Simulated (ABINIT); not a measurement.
# Te2W (P6_3/mmc): one start, several treatments of the self-energy

Aim: compare treatments of exchange, screening and correlation for the gap of Te2W (P6_3/mmc).

Program: ABINIT 10.8.3. Level of theory: PBEsol and many-body steps on it, plane waves. Results are calculated unless marked as measured.

### Step 1. The structure

Symmetry: P6_3/mmc, No. 194, hexagonal system. Conventional cell: a = 3.562 Å, b = 3.562 Å, c = 14.847 Å, α = 90.00°, β = 90.00°, γ = 120.00°. Nearest to Te lie 3 W at 2.73 Å. Nearest to W lie 6 Te at 2.73 Å. Farther neighbours and most contacts between anions are not listed.

The cell and positions are those that the Materials Project relaxed with its own functionals (PBE, PBE+U or r2SCAN), kept fixed. Spin-orbit coupling is left out unless a step names it.

### Step 2. Empty states on the mesh, 3×3×1 mesh, 298 bands

This step: ABINIT 10.8.3; DFT, PBEsol, plane waves, norm-conserving pseudopotentials.

The sums over transitions need many empty states on a uniform mesh; this step solves for them.

The input, run.abi:

```
acell 3*1.0 Angstrom
rprim 
  3.561546647824 -0.000000000006 0.000000000000
  -1.780773323907 3.084389873782 0.000000000000
  0.000000000000 0.000000000000 14.847225700000
ntypat 2
znucl 52 74
natom 6
typat 1 1 1 1 2 2
xred 
  0.333333333333 0.666666666667 0.870815100000
  0.666666666667 0.333333333333 0.129184900000
  0.666666666667 0.333333333333 0.370815100000
  0.333333333333 0.666666666667 0.629184900000
  0.333333333333 0.666666666667 0.250000000000
  0.666666666667 0.333333333333 0.750000000000
pp_dirpath "pseudos"
pseudos "Te.upf, W.upf"
ecut 34
ngkpt 3 3 1
nshiftk 1
shiftk 0 0 0
kptopt 1
chksymbreak 0
iscf -2
irdden 1
istwfk *1
nband 298
nbdbuf 26
tolwfr 1e-09
nstep 60
prtvol 0
indata_prefix "in"
outdata_prefix "out"
tmpdata_prefix "tmp"
```

The run is started by

```sh
$ OMP_NUM_THREADS=1 mpirun -n 8 abinit run.abi > log
```

Numbers of over 12 decimals in the logs are rounded to 6 here.

The program printed:

```text
.Version 10.8.3 of ABINIT. v10.8.2 released Aug 2026.

 Symmetries : space group P6_3/m m c (#194); Bravais hP (primitive hexag.)
[... echo of the input left out ...]
== DATASET  1 ==================================================================
-   mpi_nproc: 8, omp_nthreads: 1 (-1 if OMP is not activated)
-    --> not optimal distribution: autoparal keyword recommended in input file <--

--- !DatasetInfo
iteration_state: {dtset: 1, }
dimensions: {natom: 6, nkpt: 3, mband: 298, nsppol: 1, nspinor: 1, nspden: 1, mpw: 10443, }
cutoff_energies: {ecut:  34.0, pawecutdg:  -1.0, }
[...]
2.59834    2.59834    2.60790    2.60790    2.61856    2.62988    2.63560    2.63875
   2.63875    2.64175    2.64175    2.65915    2.65915    2.70727    2.70858    2.71463
   2.72013    2.74074
 prteigrs : prtvol=0 or 1, do not print more k-points.

== END DATASET(S) ==============================================================
================================================================================

 -outvars: echo values of variables after computation  --------
            nband         298
             nkpt           3
          spgroup         194
 [... the other variables as echoed above ...]

 Calculation completed.
```

Elapsed: 4.8 min, on 8 MPI ranks of Intel Xeon Platinum 8488C (Sapphire Rapids), shared host; peak memory 0.85 GiB; 39 min of CPU time.

This step gave:

```
gap                                                           : 0.9396 eV
k of the valence top                                          : 0.3333, 0.3333, 0
k of the conduction bottom                                    : 0.3333, 0.3333, 0
least direct gap                                              : 0.9396 eV
k points computed                                             : 3
lowest point of the top converged band, above the valence top : 61.3573 eV
```

On this mesh the gap is 0.940 eV.

The density comes from a self-consistent run that is not shown.

### Step 3. Screening, 3×3×1 mesh, 272 bands, screening to 152.4 eV

The RPA dielectric matrix is built and inverted for each q.

This step: RPA screening on PBEsol, plane waves, norm-conserving pseudopotentials.

Edit run.abi of step 2 so:

```diff
@@ -24,10 +24,11 @@
 chksymbreak 0
-iscf -2
-irdden 1
 istwfk *1
-nband 298
-nbdbuf 26
-tolwfr 1e-09
-nstep 60
-prtvol 0
+occopt 1
+irdwfk 1
+optdriver 3
+nband 272
+ecuteps 5.6
+inclvkb 2
+awtr 1
+symchi 1
 indata_prefix "in"
```

The program printed:

```text
.Version 10.8.3 of ABINIT. v10.8.2 released Aug 2026.

 Symmetries : space group P6_3/m m c (#194); Bravais hP (primitive hexag.)
[... echo of the input left out ...]
== DATASET  1 ==================================================================
-   mpi_nproc: 8, omp_nthreads: 1 (-1 if OMP is not activated)

--- !DatasetInfo
iteration_state: {dtset: 1, }
dimensions: {natom: 6, nkpt: 3, mband: 272, nsppol: 1, nspinor: 1, nspden: 1, mpw: 10443, }
cutoff_energies: {ecut:  34.0, pawecutdg:  -1.0, }
electrons: {nelect:   9.20000000E+01, charge:   0.00000000E+00, occopt:   1.00000000E+00, tsmear:   1.00000000E-02, }

 SCREENING: Calculation of the susceptibility and dielectric matrices

 Based on a program developped by R.W. Godby, V. Olevano, G. Onida, and L. Reining.
 Incorporated in ABINIT by V. Olevano, G.-M. Rignanese, and M. Torrent.
.Using double precision arithmetic ; gwpc =  8

[... cell and pseudopotentials left out ...]
--------------------------------------------------------------------------------

 ==== K-mesh for the wavefunctions ====
 Number of points in the irreducible wedge :     3
[... list of points left out ...]
 Together with 24 symmetry operations and time-reversal symmetry
 yields     9 points in the full Brillouin Zone.

 ==== Q-mesh for the screening function ====
 Number of points in the irreducible wedge :     3
[... list of points left out ...]
 Together with 24 symmetry operations and time-reversal symmetry
 yields     9 points in the full Brillouin Zone.

 setmesh: FFT mesh size selected  =    24x   24x  108
          total number of points  =        62208

 vcoul_init : cutoff-mode = AUXILIARY_FUNCTION
 q-points for optical limit:   1
     1)      0.000010    0.000020    0.000030

- screening: taking advantage of time-reversal symmetry
- Maximum band index for partially occupied states nbvw = 46
- Remaining bands to be divided among processors   nbcw = 226
- Number of bands treated by each node ~28

 Number of electrons calculated from density =   92.0000; Expected =   92.0000
 average of density, n =  0.083587
 r_s =    1.4188
 omega_plasma =   27.8885 [eV]

 calculating chi0 at frequencies [eV] :
  1    0.000000E+00    0.000000E+00
  2    0.000000E+00    2.788846E+01

--------------------------------------------------------------------------------
  q-point number  1        q = ( 0.000000, 0.000000, 0.000000) [r.l.u.]
--------------------------------------------------------------------------------
[... chi0 elements left out ...]
 For q-point:  0.000010 0.000020 0.000030
  dielectric constant =  27.5445
  dielectric constant without local fields =  32.0707

  Average fulfillment of the sum rule on Im[epsilon] for q-point    1 :     87.21  [%]
[... wings left out ...]
  q-point number  2        q = ( 0.333333, 0.000000, 0.000000) [r.l.u.]
--------------------------------------------------------------------------------
[... chi0 elements left out ...]
  Average fulfillment of the sum rule on Im[epsilon] for q-point    2 :     81.54  [%]

 [... 1 further q-points ...]
```

Elapsed: 2.3 min, on 8 MPI ranks; peak memory 3.8 GiB; 18 min of CPU time.

This step gave:

- ε∞ with local fields, on this mesh, along the program's q direction: 27.54
- the same without local fields: 32.07
- plasma frequency: 27.89 eV
- plane waves in the screening matrix: 713

Local fields lower ε∞ by 14 %. On a Γ-centred mesh this coarse the value itself is usually too large, while a short band sum pulls it down.

### Step 4. G0W0, Godby-Needs plasmon pole

The self-energy is evaluated for the states that the input lists, and the levels follow from it, in one-shot runs by the linearised quasiparticle equation.

This step: G0W0 on PBEsol, plane waves, norm-conserving pseudopotentials.

Edit run.abi of step 3 so:

```diff
@@ -27,8 +27,17 @@
 irdwfk 1
-optdriver 3
+optdriver 4
 nband 272
+gwcalctyp 0
+ecutsigx 34
+symsigma 1
+nkptgw 2
+kptgw 
+  0.3333333333 0.3333333333 0.0000000000
+  0.0000000000 0.0000000000 0.0000000000
+bdgw 
+  45 48
+  45 48
 ecuteps 5.6
-inclvkb 2
-awtr 1
-symchi 1
+irdscr 1
+ppmodel 1
 indata_prefix "in"
```

The program printed:

```text
.Version 10.8.3 of ABINIT. v10.8.2 released Aug 2026.

 Symmetries : space group P6_3/m m c (#194); Bravais hP (primitive hexag.)
[... echo of the input left out ...]
== DATASET  1 ==================================================================
-   mpi_nproc: 8, omp_nthreads: 1 (-1 if OMP is not activated)

--- !DatasetInfo
iteration_state: {dtset: 1, }
dimensions: {natom: 6, nkpt: 3, mband: 272, nsppol: 1, nspinor: 1, nspden: 1, mpw: 10443, }
cutoff_energies: {ecut:  34.0, pawecutdg:  -1.0, }
electrons: {nelect:   9.20000000E+01, charge:   0.00000000E+00, occopt:   1.00000000E+00, tsmear:   1.00000000E-02, }

 SIGMA: Calculation of the GW corrections

 Based on a program developped by R.W. Godby, V. Olevano, G. Onida, and L. Reining.
 Incorporated in ABINIT by V. Olevano, G.-M. Rignanese, and M. Torrent.
.Using double precision arithmetic ; gwpc =  8

[... cell and pseudopotentials left out ...]
--------------------------------------------------------------------------------

 ==== K-mesh for the wavefunctions ====
 Number of points in the irreducible wedge :     3
[... list of points left out ...]
 Together with 24 symmetry operations and time-reversal symmetry
 yields     9 points in the full Brillouin Zone.

 ==== Q-mesh for screening function ====
 Number of points in the irreducible wedge :     3
[... list of points left out ...]
 Together with 24 symmetry operations and time-reversal symmetry
 yields     9 points in the full Brillouin Zone.

 vcoul_init : cutoff-mode = AUXILIARY_FUNCTION
 q-points for optical limit:   1
     1)      0.000010    0.000020    0.000030
 setmesh: FFT mesh size selected  =    32x   32x  150
          total number of points  =       153600

 Number of electrons calculated from density =   92.0000; Expected =   92.0000
 average of density, n =  0.083587
 r_s =    1.4188
 omega_plasma =   27.8885 [eV]

 === KS Band Gaps ===
  >>>> For spin  1
   Minimum direct gap =   0.9397 [eV], located at k-point      :   0.3333  0.3333  0.0000
   Fundamental gap    =   0.9397 [eV], Top of valence bands at :   0.3333  0.3333  0.0000
                                       Bottom of conduction at :   0.3333  0.3333  0.0000
 SIGMA fundamental parameters:
 PLASMON POLE MODEL  1
 number of plane-waves for SigmaX                10399
 number of plane-waves for SigmaC and W            713
 number of plane-waves for wavefunctions         10399
 number of bands                                   272
 number of independent spin polarizations            1
 number of spinorial components                      1
 number of k-points in IBZ                           3
 number of q-points in IBZ                           3
 number of symmetry operations                      24
 number of k-points in BZ                            9
 number of q-points in BZ                            9
 number of frequencies for dSigma/dE                 9
 frequency step for dSigma/dE [eV]                0.25
 number of omega for Sigma on real axis              0
 max omega for Sigma on real axis  [eV]           0.00
 zcut for avoiding poles [eV]                     0.10

 EPSILON^-1 parameters (SCR file):
 dimension of the eps^-1 matrix on file            713
 dimension of the eps^-1 matrix used               713
 number of plane-waves for wavefunctions         10399
 number of bands                                   272
 number of q-points in IBZ                           3
 number of frequencies                               2
 number of real frequencies                          1
 number of imag frequencies                          1

 matrix elements of self-energy operator (all in [eV])

 Perturbative Calculation

--- !SelfEnergy_ee
iteration_state: {dtset: 1, }
kpoint     : [   0.333,    0.333,    0.000, ]
spin       : 1
KS_gap     :    0.940
QP_gap     :    1.531
Delta_QP_KS:    0.591
data: !SigmaeeData |
     Band     E0 <VxcDFT>   SigX SigC(E0)      Z dSigC/dE  Sig(E)    E-E0       E
       45   7.168 -14.377 -15.386   1.004   0.775  -0.290 -14.381  -0.004   7.164
       46   7.323 -14.879 -15.848   0.992   0.774  -0.292 -14.862   0.017   7.340
       47   8.263 -15.555 -10.612  -4.152   0.769  -0.300 -14.946   0.608   8.871
       48   8.263 -15.555 -10.612  -4.152   0.769  -0.300 -14.946   0.608   8.871

--- !SelfEnergy_ee
iteration_state: {dtset: 1, }
kpoint     : [   0.000,    0.000,    0.000, ]
spin       : 1
KS_gap     :    3.023
QP_gap     :    2.941
Delta_QP_KS:   -0.082
data: !SigmaeeData |
     Band     E0 <VxcDFT>   SigX SigC(E0)      Z dSigC/dE  Sig(E)    E-E0       E
       45   6.478 -13.801 -14.633   0.855   0.777  -0.286 -13.783   0.018   6.496
       46   7.254 -15.013 -15.556   0.608   0.776  -0.288 -14.962   0.051   7.304
       47  10.277 -13.982 -10.386  -3.635   0.790  -0.266 -14.013  -0.031  10.246
       48  10.277 -13.982 -10.386  -3.635   0.790  -0.266 -14.013  -0.031  10.246

== END DATASET(S) ==============================================================
================================================================================

 -outvars: echo values of variables after computation  --------
           etotal      0.0000000000E+00
            nband         272
             nkpt           3
          spgroup         194
 [... the other variables as echoed above ...]

 Calculation completed.
```

The job ended after 32 s (8 MPI ranks; peak memory 2.8 GiB; 4.2 min of CPU time).

Numbers from this step:

| Item | Value |
| --- | --- |
| G0W0 gap on the points computed | 1.531 eV |
| starting gap on the mesh | 0.9396 eV |
| k of the valence top | 0.3333, 0.3333, 0 |
| k of the conduction bottom | 0.3333, 0.3333, 0 |
| Z at the valence top | 0.774 |
| Z at the conduction bottom | 0.769 |
| least direct G0W0 gap on the computed points | 1.531 eV |

The gap on the mesh goes from 0.94 eV to 1.53 eV, a correction of +0.59 eV.

### Step 5. G0W0, Hybertsen-Louie plasmon pole

Edit run.abi of step 4 so:

```diff
@@ -41,3 +41,3 @@
 irdscr 1
-ppmodel 1
+ppmodel 2
 indata_prefix "in"
```

The program printed:

```text
.Version 10.8.3 of ABINIT. v10.8.2 released Aug 2026.

 Symmetries : space group P6_3/m m c (#194); Bravais hP (primitive hexag.)
[... echo of the input left out ...]
== DATASET  1 ==================================================================
-   mpi_nproc: 8, omp_nthreads: 1 (-1 if OMP is not activated)

--- !DatasetInfo
iteration_state: {dtset: 1, }
dimensions: {natom: 6, nkpt: 3, mband: 272, nsppol: 1, nspinor: 1, nspden: 1, mpw: 10443, }
cutoff_energies: {ecut:  34.0, pawecutdg:  -1.0, }
electrons: {nelect:   9.20000000E+01, charge:   0.00000000E+00, occopt:   1.00000000E+00, tsmear:   1.00000000E-02, }

 SIGMA: Calculation of the GW corrections

 Based on a program developped by R.W. Godby, V. Olevano, G. Onida, and L. Reining.
 Incorporated in ABINIT by V. Olevano, G.-M. Rignanese, and M. Torrent.
.Using double precision arithmetic ; gwpc =  8

[... cell and pseudopotentials left out ...]
--------------------------------------------------------------------------------

 ==== K-mesh for the wavefunctions ====
 Number of points in the irreducible wedge :     3
[... list of points left out ...]
 Together with 24 symmetry operations and time-reversal symmetry
 yields     9 points in the full Brillouin Zone.

 ==== Q-mesh for screening function ====
 Number of points in the irreducible wedge :     3
[... list of points left out ...]
 Together with 24 symmetry operations and time-reversal symmetry
 yields     9 points in the full Brillouin Zone.

 vcoul_init : cutoff-mode = AUXILIARY_FUNCTION
 q-points for optical limit:   1
     1)      0.000010    0.000020    0.000030
 setmesh: FFT mesh size selected  =    32x   32x  150
          total number of points  =       153600

 Number of electrons calculated from density =   92.0000; Expected =   92.0000
[...]
number of omega for Sigma on real axis              0
 max omega for Sigma on real axis  [eV]           0.00
 zcut for avoiding poles [eV]                     0.10

 EPSILON^-1 parameters (SCR file):
 dimension of the eps^-1 matrix on file            713
 dimension of the eps^-1 matrix used               713
 number of plane-waves for wavefunctions         10399
 number of bands                                   272
 number of q-points in IBZ                           3
 number of frequencies                               2
 number of real frequencies                          1
 number of imag frequencies                          1

 matrix elements of self-energy operator (all in [eV])

 Perturbative Calculation

--- !SelfEnergy_ee
iteration_state: {dtset: 1, }
kpoint     : [   0.333,    0.333,    0.000, ]
spin       : 1
KS_gap     :    0.940
QP_gap     :    1.604
Delta_QP_KS:    0.664
data: !SigmaeeData |
     Band     E0 <VxcDFT>   SigX SigC(E0)      Z dSigC/dE  Sig(E)    E-E0       E
       45   7.168 -14.377 -15.386   0.752   0.833  -0.200 -14.591  -0.215   6.954
       46   7.323 -14.879 -15.848   0.754   0.833  -0.201 -15.058  -0.179   7.144
       47   8.263 -15.555 -10.612  -4.359   0.830  -0.205 -15.070   0.485   8.747
[...]
--- !SelfEnergy_ee
iteration_state: {dtset: 1, }
kpoint     : [   0.000,    0.000,    0.000, ]
spin       : 1
KS_gap     :    3.023
QP_gap     :    3.009
Delta_QP_KS:   -0.015
data: !SigmaeeData |
     Band     E0 <VxcDFT>   SigX SigC(E0)      Z dSigC/dE  Sig(E)    E-E0       E
[...]
47  10.277 -13.982 -10.386  -3.787   0.843  -0.186 -14.144  -0.162  10.115
       48  10.277 -13.982 -10.386  -3.787   0.843  -0.186 -14.144  -0.162  10.115

== END DATASET(S) ==============================================================
================================================================================

 -outvars: echo values of variables after computation  --------
           etotal      0.0000000000E+00
            nband         272
             nkpt           3
          spgroup         194
 [... the other variables as echoed above ...]

 Calculation completed.
```

The job ended after 42 s (8 MPI ranks; peak memory 2.6 GiB).

This step gave:

| Property | Result |
| --- | --- |
| G0W0 gap on the points computed | 1.603 eV |
| starting gap on the mesh | 0.9396 eV |
| k of the valence top | 0.3333, 0.3333, 0 |
| k of the conduction bottom | 0.3333, 0.3333, 0 |
| Z at the valence top | 0.833 |
| Z at the conduction bottom | 0.83 |
| least direct G0W0 gap on the computed points | 1.603 eV |

Against G0W0 in ABINIT (3×3×1 mesh, 272 bands, screening to 152.4 eV, Godby-Needs plasmon pole), the gap moves by +0.072 eV.

### Step 6. G0W0, von der Linden-Horsch plasmon pole

Edit run.abi of step 5 so:

```diff
@@ -41,3 +41,3 @@
 irdscr 1
-ppmodel 2
+ppmodel 3
 indata_prefix "in"
```

The program printed:

```text
.Version 10.8.3 of ABINIT. v10.8.2 released Aug 2026.

 Symmetries : space group P6_3/m m c (#194); Bravais hP (primitive hexag.)
[... echo of the input left out ...]
== DATASET  1 ==================================================================
-   mpi_nproc: 8, omp_nthreads: 1 (-1 if OMP is not activated)

--- !DatasetInfo
iteration_state: {dtset: 1, }
dimensions: {natom: 6, nkpt: 3, mband: 272, nsppol: 1, nspinor: 1, nspden: 1, mpw: 10443, }
cutoff_energies: {ecut:  34.0, pawecutdg:  -1.0, }
[...]
Band     E0 <VxcDFT>   SigX SigC(E0)      Z dSigC/dE  Sig(E)    E-E0       E
[...]
47  10.277 -13.982 -10.386  -3.900   0.844  -0.185 -14.239  -0.257  10.020
       48  10.277 -13.982 -10.386  -3.900   0.844  -0.185 -14.239  -0.257  10.020

== END DATASET(S) ==============================================================
================================================================================

 -outvars: echo values of variables after computation  --------
           etotal      0.0000000000E+00
            nband         272
             nkpt           3
          spgroup         194
 [... the other variables as echoed above ...]

 Calculation completed.
```

Wall time 47 s (8 MPI ranks); peak memory 2.4 GiB.

This step gave:

```
G0W0 gap on the points computed              : 1.616 eV
starting gap on the mesh                     : 0.9396 eV
k of the valence top                         : 0.3333, 0.3333, 0
k of the conduction bottom                   : 0.3333, 0.3333, 0
least direct G0W0 gap on the computed points : 1.616 eV
```

Against G0W0 in ABINIT (3×3×1 mesh, 272 bands, screening to 152.4 eV, Godby-Needs plasmon pole), the gap moves by +0.085 eV.

(Continued in part 2 of 2.)

[Paths, hosts, dates, memory and timing lines, banners, echoed tables and standing remarks are left out of the program output.]

[Logs are printed without paths, hosts, clocks, repeated set-up lines and the standing remarks that a program may print on its own settings, such as how far it seeks lower states.]

[Runs of the session that timed out or met a known fault of the program may be left out.]

[Hosts, paths, dates, database ids (printed as entryN), source tags and the programs' standing remarks are cut or masked in the printed files.]

[G0W0 gaps are taken among the corrected bands and points alone; a level outside them can change the order at an edge.]

[Where the unnamed code stands beside ABINIT at settings called matched, ABINIT's density can come from a denser mesh and the files from another edition; pairs whose starting gaps differed by over 0.03 eV were left out, so agreement reads better than it is.]
